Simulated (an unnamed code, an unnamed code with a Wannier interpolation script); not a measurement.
# RbCaH3 (Pm-3m): quasiparticle bands by Wannier interpolation

Aim: the G0W0 bands of RbCaH3 (Pm-3m) along the symmetry lines, with the gap off the mesh.

Main program and level: unnamed code; LDA, Wannier functions and G0W0, plane waves, PAW.

Report form: the programs' logs are mostly left out.

## 1. Starting point

Symmetry: Pm-3m, No. 221, cubic system. Conventional cell: a = 4.547 Å, b = 4.547 Å, c = 4.547 Å, α = 90.00°, β = 90.00°, γ = 90.00°. Nearest to Rb lie 12 H at 3.22 Å. Nearest to Ca lie 6 H at 2.27 Å. Nearest to H lie 2 Ca at 2.27 Å and 8 H at 3.22 Å and 4 Rb at 3.22 Å. Farther neighbours are not listed.

The cell and positions come from the Crystallography Open Database and are kept as given unless a step says otherwise. The default PAW set here is soft_2. Its files were made with PBE.

## 2. LDA bands

The cheap functional maps the bands first; the places of the edges decide which points the dearer methods must see.

This step: DFT, LDA, plane waves, PAW.

The input, input.yaml:

```yaml
crystal:
  lattice:
    - [4.547, 0.0, 0.0]
    - [0.0, 4.547, 0.0]
    - [0.0, 0.0, 4.547]
  atoms:
    - { symbol: Rb, position: [0.0, 0.0, 0.0] }
    - { symbol: Ca, position: [0.5, 0.5, 0.5] }
    - { symbol: H, position: [0.0, 0.5, 0.5] }
    - { symbol: H, position: [0.5, 0.0, 0.5] }
    - { symbol: H, position: [0.5, 0.5, 0.0] }
kpoints:
  mp_grid: { grid: [4, 4, 4] }
  band_path:
    path:
      - [[0.0, 0.0, 0.0], [0.0, 0.5, 0.0], [0.5, 0.5, 0.0], [0.0, 0.0, 0.0], [0.5, 0.5, 0.5], [0.0, 0.5, 0.0]]
      - [[0.5, 0.5, 0.5], [0.5, 0.5, 0.0]]
    npoints: 10
hamiltonian:
  xc: lda
scf:
  occupations: { method: fermi_dirac, width: 0.02 }
  n_extra_bands: 50
output:
  eigenvalues: true
  fatbands: true
  write_density: true
  write_potential: true
  elf: true
  volumetric_format: npy
```

Started as:

```bash
$ dft run input.yaml --threads 4 --pin off --max-ram 18432MiB --backend cpu --events-out ev --progress --plain --runs-dir out
```

Wall time 4.1 s (4 threads of Arm Neoverse V1, shared host); peak memory 0.45 GiB; 15 s of CPU time.

This step gave:

```
filled bands         : 11
gap                  : 2.933 eV
valence top at       : M
conduction bottom at : M
least direct gap     : 2.933 eV
```

The gap is direct, at (0.500, 0.500, 0.000).

Valence density in the ac plane at fractional y = 0.500, with atoms of Ca and H within 0.2 Å of it. It is the smooth field of the valence electrons, not physical close to the nuclei.

Ten steps, logarithmic in the rise over the least value, from '0' (0.0 e/Å³) to '9' (6.5 e/Å³), each cell a mean:
```
00012355421000
00001234321000
00001222211000
11111234321111
32212467642122
54224789863234
65335899974245
54324799863235
33223578742223
21111345421112
10001223211001
00001233221000
00001345421000
00012356531000
```
Columns run along a (4.5 Å), rows up along c (4.5 Å). Atoms in or near the plane, at fractional coordinates: Ca at (0.50, 0.50), H at (0.00, 0.50), H at (0.50, 0.00).

Electrostatic potential energy in the ac plane at fractional y = 0.500, with atoms of Ca and H within 0.2 Å of it. With pseudopotentials it is smooth inside the atoms' cores, unlike the true potential.

Ten even steps from '0' (-48 eV) to '9' (8 eV), each cell a mean:
```
99999964899999
99999999999999
99999999999999
99999877889999
99998644578999
78997300158998
17986200047994
48987200047996
99998522368999
99998876789999
99999988999999
99999999999999
99999987899999
99999941799999
```
Columns run along a (4.5 Å; values clipped at the 3rd and 97th percentile), rows up along c (4.5 Å). Atoms in or near the plane, at fractional coordinates: Ca at (0.50, 0.50), H at (0.00, 0.50), H at (0.50, 0.00).

## 3. Wannier functions (Ca:4s H:1s Rb:5s) on 8×8×8

Localised functions give a small Hamiltonian that interpolates between mesh points at no cost.

This step: maximally localised Wannier functions, LDA, plane waves, PAW.

input.yaml, the sections that differ from step 2:

```yaml
kpoints:
  mp_grid: { grid: [4, 4, 4] }
scf:
  occupations: { method: fixed }
  n_extra_bands: 50
output:
  wannier:
    kmesh: [8, 8, 8]
    projections:
      - { species: Ca, l: s, shell: 4 }
      - { species: H, l: s, shell: 1 }
      - { species: Rb, l: s, shell: 5 }
    minimise: true
    write_hr: true
    seedname: w
    conv_tol: 1.0e-07
    max_iter: 4000
    disentanglement:
      window: [-1.14, 19.08]
      frozen_window: [-1.14, 5.95]
      conv_tol: 1.0e-08
# crystal, hamiltonian: as in step 2
```

Run time: 15 s. Hardware: 4 threads; peak memory 1.2 GiB.

Numbers from this step:

```
gauge-invariant spread     : 18.32 Å²
diagonal spread            : 0.8399 Å²
off-diagonal spread        : 0.5325 Å²
total spread               : 19.70 Å²
least projectability       : 9.27e-7
localisation steps         : 23
disentanglement steps      : 257
r.m.s. interpolation error : 0.004233 eV
r.m.s. error near the gap  : 0.004394 eV
```

Near the gap the model misses directly solved bands by 4.4 meV r.m.s. and by 29 meV at most in the window tested. This tests the starting bands, not the corrections carried with them.

Wannier functions, by row:

```
function   x (Å)  y (Å)  z (Å)  spread (Å²)  nearest atom  distance (Å)
       1   2.292  6.802  2.273        2.484           Ca2         0.026
       2  -0.001  2.282  2.274        1.882            H3         0.009
       3   2.265  0.001  2.274        1.882            H4         0.009
       4   2.265  2.282      0        2.014            H5         0.012
       5  -0.292  0.292      0        11.43           Rb1         0.413
```

Frozen up to 4.13 eV; above it the model need not follow the bands. The electronic bands at the labelled points (eV, zero at the valence-band top):

| point | band 9 | band 10 | band 11 | band 12 | band 13 |
| --- | --- | --- | --- | --- | --- |
| Γ | -2.81 | -0.36 | -0.36 | 6.34 | 8.66 |
| halfway | -2.32 | -0.36 | -0.25 | 6.11 | 7.20 |
| X | -1.52 | -0.73 | -0.12 | 5.83 | 6.49 |
| halfway | -1.31 | -0.41 | -0.12 | 3.84 | 8.14 |
| M | -1.16 | 0.00 | 0.00 | 2.93 | 9.18 |
| halfway | -1.91 | -0.28 | -0.19 | 4.50 | 7.67 |
| Γ | -2.81 | -0.36 | -0.36 | 6.34 | 8.66 |
| halfway | -1.53 | -0.18 | -0.18 | 4.07 | 6.01 |
| R | -0.20 | -0.20 | -0.20 | 4.27 | 4.29 |
| halfway | -0.99 | -0.25 | -0.17 | 3.86 | 5.58 |
| X | -1.52 | -0.73 | -0.12 | 5.83 | 6.49 |
| jump to R | -0.20 | -0.20 | -0.20 | 4.27 | 4.29 |
| halfway | -0.73 | -0.10 | -0.10 | 3.51 | 7.65 |
| M | -1.16 | 0.00 | 0.00 | 2.93 | 9.18 |

The same for Kohn-Sham, solved directly:

| point | band 9 | band 10 | band 11 | band 12 | band 13 |
| --- | --- | --- | --- | --- | --- |
| Γ | -2.81 | -0.36 | -0.36 | 5.90 | 5.90 |
| X | -1.52 | -0.73 | -0.12 | 5.42 | 5.42 |
| M | -1.16 | 0.00 | 0.00 | 2.93 | 4.83 |
| Γ | -2.81 | -0.36 | -0.36 | 5.90 | 5.90 |
| R | -0.20 | -0.20 | -0.20 | 4.22 | 4.22 |
| X | -1.52 | -0.73 | -0.12 | 5.42 | 5.42 |
| R | -0.20 | -0.20 | -0.20 | 4.22 | 4.22 |
| M | -1.16 | 0.00 | 0.00 | 2.93 | 4.83 |

## 4. G0W0 at every point of the mesh: 4×4×4 mesh, 353 empty bands, screening to 140 eV

G0W0 replaces the xc potential by the self-energy, built once from these orbitals. Only a window of levels is corrected, while the sums run over the empty bands that the input names.

This step: G0W0 on LDA, plane waves, PAW.

input.yaml, the sections that differ from step 3:

```yaml
scf:
  occupations: { method: fixed }
gw:
  n_empty_bands: 353
  ecut_chi: 140.0
  qp_bands: [v3, c1]
  screening: { model: contour_deformation }
# crystal, kpoints, hamiltonian: as in step 3
# output: removed
```

Run time: 62 s. Hardware: 4 threads; peak memory 1.1 GiB.

Numbers from this step:

- bands summed: 364
- RPA ε∞ on this mesh (eigenvalues): 3.126, 3.126, 3.126
- plane waves in the screening matrix: 365
- q-points in the mesh: 64
- G0W0 gap on the mesh: 5.511 eV
- k of the valence top: 0, 0, -0.5
- k of the conduction bottom: 0, -0.5, -0.5
- starting gap on the mesh: 2.933 eV
- Z at the valence top: 0.7477
- Z at the conduction bottom: 0.8099
- least direct G0W0 gap on the computed points: 5.558 eV

The gap on the mesh goes from 2.93 eV to 5.51 eV, a correction of +2.58 eV, though a band edge has moved to another state.

## 5. Interpolating the corrections

A script adds the corrections, carried to the Wannier functions and back, to the LDA levels, along the path and on a 13×13×13 mesh.

| Item | Value |
| --- | --- |
| G0W0 gap over the zone | 5.511 eV |
| valence top at | X |
| conduction bottom at | M |
| starting gap over the zone | 2.933 eV |
| least direct G0W0 gap | 5.558 eV |
| G0W0 gap on the mesh | 5.511 eV |
| valence width, start | 2.806 eV |
| valence width, G0W0 | 2.623 eV |
| gap by a rigid shift | 5.511 eV |

Levels solved directly plus the interpolated quasiparticle correction. Limits: finite bands, cutoff and mesh; no spin-orbit coupling. Quasiparticle bands along the path, in eV, zero at the valence-band top of each set:

```csv
point,band 9,band 10,band 11,band 12
Γ,-2.62,-0.24,-0.24,8.68
halfway,-2.22,-0.29,-0.13,8.41
X,-1.48,-0.68,0.00,8.20
halfway,-1.27,-0.38,-0.05,6.48
M,-1.09,-0.05,-0.05,5.51
halfway,-1.84,-0.18,-0.14,7.19
Γ,-2.62,-0.24,-0.24,8.68
halfway,-1.48,-0.14,-0.14,6.75
R,-0.24,-0.24,-0.24,6.99
halfway,-0.98,-0.26,-0.13,6.59
X,-1.48,-0.68,0.00,8.20
jump to R,-0.24,-0.24,-0.24,6.99
halfway,-0.70,-0.14,-0.14,6.20
M,-1.09,-0.05,-0.05,5.51
```

The same for LDA:

```csv
point,band 9,band 10,band 11,band 12
Γ,-2.81,-0.36,-0.36,5.90
X,-1.52,-0.73,-0.12,5.42
M,-1.16,0.00,0.00,2.93
Γ,-2.81,-0.36,-0.36,5.90
R,-0.20,-0.20,-0.20,4.22
X,-1.52,-0.73,-0.12,5.42
R,-0.20,-0.20,-0.20,4.22
M,-1.16,0.00,0.00,2.93
```

Wannier model on a dense mesh, Gaussian width 0.15 eV. Limits: finite bands, cutoff and mesh; no spin-orbit coupling. Table of density of states by energy, zero at the valence-band top of each set; read off at these points; values in states/eV/cell:

```csv
energy (eV),G0W0,LDA
-3.250,0,0
-3.000,2.0e-5,0.00319
-2.750,0.0228,0.116
-2.500,0.237,0.310
-2.250,0.468,0.479
-2.000,0.672,0.683
-1.750,0.939,0.968
-1.500,1.47,1.52
-1.250,1.85,1.83
-1.200,1.86,1.82
-1.000,1.34,1.14
-0.750,0.767,0.786
-0.500,1.54,2.12
-0.250,8.58,9.54
-0.200,10.6,10.9
0.000,5.73,3.93
0.250,0.112,0.0584
0.500,0,0
0.750,0,0
1.000,0,0
1.250,0,0
1.500,0,0
1.750,0,0
2.000,0,0
2.250,0,0
2.500,0,0
2.750,0,0.00860
3.000,0,0.166
3.250,0,0.495
3.500,0,0.945
3.750,0,1.49
4.000,0,1.39
4.250,0,0.659
4.500,0,0.468
4.750,0,0.757
5.000,0,0.316
5.250,0.00128,0.411
5.500,0.0774,0.564
5.750,0.329,0.600
6.000,0.537,0.464
6.250,1.02,0.822
6.500,1.42,0.461
```

Corrections by starting level (eV, on the run's own energy scale, so only their differences matter):

| start | correction |
| --- | --- |
| -2.32 | −1.35 |
| -1.53 | −1.40 |
| -1.16 | −1.38 |
| -0.73 | −1.41 |
| -0.41 | −1.42 |
| -0.36 | −1.37 |
| -0.25 | −1.46 |
| -0.20 | −1.48 |
| -0.19 | −1.40 |
| -0.18 | −1.40 |
| -0.12 | −1.33 |
| -0.10 | −1.49 |
| 0.00 | −1.49 |
| 0.00 | −1.49 |
| 2.93 | +1.13 |
| 3.51 | +1.24 |
| 4.07 | +1.24 |
| 4.40 | +1.30 |

## 6. LDA+SOC bands, for comparison

Spin-orbit coupling can split or shift the edges; a non-collinear run measures by how much.

This step: DFT, LDA with spin-orbit coupling, plane waves, PAW.

input.yaml, the sections that differ from step 4:

```yaml
kpoints:
  mp_grid: { grid: [4, 4, 4] }
  band_path:
    path:
      - [[0.0, 0.0, 0.0], [0.0, 0.5, 0.0], [0.5, 0.5, 0.0], [0.0, 0.0, 0.0], [0.5, 0.5, 0.5], [0.0, 0.5, 0.0]]
      - [[0.5, 0.5, 0.5], [0.5, 0.5, 0.0]]
    npoints: 10
scf:
  occupations: { method: fermi_dirac, width: 0.02 }
  n_extra_bands: 10
magnetization:
  noncollinear: true
  spin_orbit: true
output:
  eigenvalues: true
# crystal, hamiltonian: as in step 4
# gw: removed
```

Wall time 6.3 s (4 threads); peak memory 0.52 GiB; 24 s of CPU time.

This step gave:

- filled bands: 22
- gap: 2.924 eV
- valence top at: M
- conduction bottom at: M
- least direct gap: 2.924 eV

The gap stands −0.01 eV against LDA.

The electronic bands at the labelled points (eV, zero at the top of the highest nominally filled band):

```
    point  band 19  band 20  band 21  band 22  band 23  band 24  band 25  band 26
        Γ    -0.37    -0.37    -0.37    -0.37     5.89     5.89     5.89     5.89
  halfway    -0.37    -0.37    -0.26    -0.26     5.61     5.61     5.63     5.63
        X    -0.74    -0.74    -0.13    -0.13     5.39     5.39     5.42     5.42
  halfway    -0.41    -0.41    -0.13    -0.13     3.83     3.83     5.09     5.09
        M    -0.02    -0.02     0.00     0.00     2.92     2.92     4.82     4.82
  halfway    -0.29    -0.29    -0.20    -0.20     4.39     4.39     5.30     5.30
        Γ    -0.37    -0.37    -0.37    -0.37     5.89     5.89     5.89     5.89
  halfway    -0.20    -0.20    -0.18    -0.18     4.07     4.07     4.77     4.77
        R    -0.20    -0.20    -0.20    -0.20     4.15     4.15     4.25     4.25
  halfway    -0.26    -0.26    -0.18    -0.18     3.85     3.85     4.42     4.42
        X    -0.74    -0.74    -0.13    -0.13     5.39     5.39     5.42     5.42
jump to R    -0.20    -0.20    -0.20    -0.20     4.15     4.15     4.25     4.25
  halfway    -0.11    -0.11    -0.11    -0.11     3.50     3.50     4.45     4.45
        M    -0.02    -0.02     0.00     0.00     2.92     2.92     4.82     4.82
```

## 7. What came out

| Item | Value |
| --- | --- |
| LDA gap | 2.93 eV |
| G0W0 gap over the zone | 5.51 eV, indirect |
| least direct G0W0 gap, in the model | 5.56 eV |
| with the spin-orbit change | 5.50 eV |
| GW settings | 4×4×4 mesh, 353 empty bands, screening to 140 eV |
| known limits | not at the basis limit; no spin-orbit coupling |

The Wannier model follows the LDA bands to 4 meV r.m.s. near the gap. The G0W0 gap over the zone is 5.51 eV, indirect, from X to M; on the mesh alone it is 5.51 eV, nearly the same. The valence width in the model goes from 2.81 eV to 2.62 eV. LDA+SOC gives a gap of 2.92 eV on the same path, a spin-orbit change of −0.01 eV that would bring the G0W0 gap to 5.50 eV. Bands and cutoff are finite, so the gap is not at the basis limit. The miss can reach some tenths of an eV and take either sign; the mesh is an error of its own. Above the frozen window of the model the interpolated levels need not meet the computed ones, even at points of the mesh. This is the ideal cubic cell; many perovskites, halides above all, are cubic only on average, and local tilts or off-centring can widen the gap.

[Paths, hosts, dates, memory and timing lines, banners, echoed tables and standing remarks are left out of the program output.]

[Logs are printed without paths, hosts, clocks, repeated set-up lines and the standing remarks that a program may print on its own settings, such as how far it seeks lower states.]

[Runs of the session that timed out or met a known fault of the program may be left out.]

[Hosts, paths, dates, database ids (printed as entryN), source tags and the programs' standing remarks are cut or masked in the printed files.]
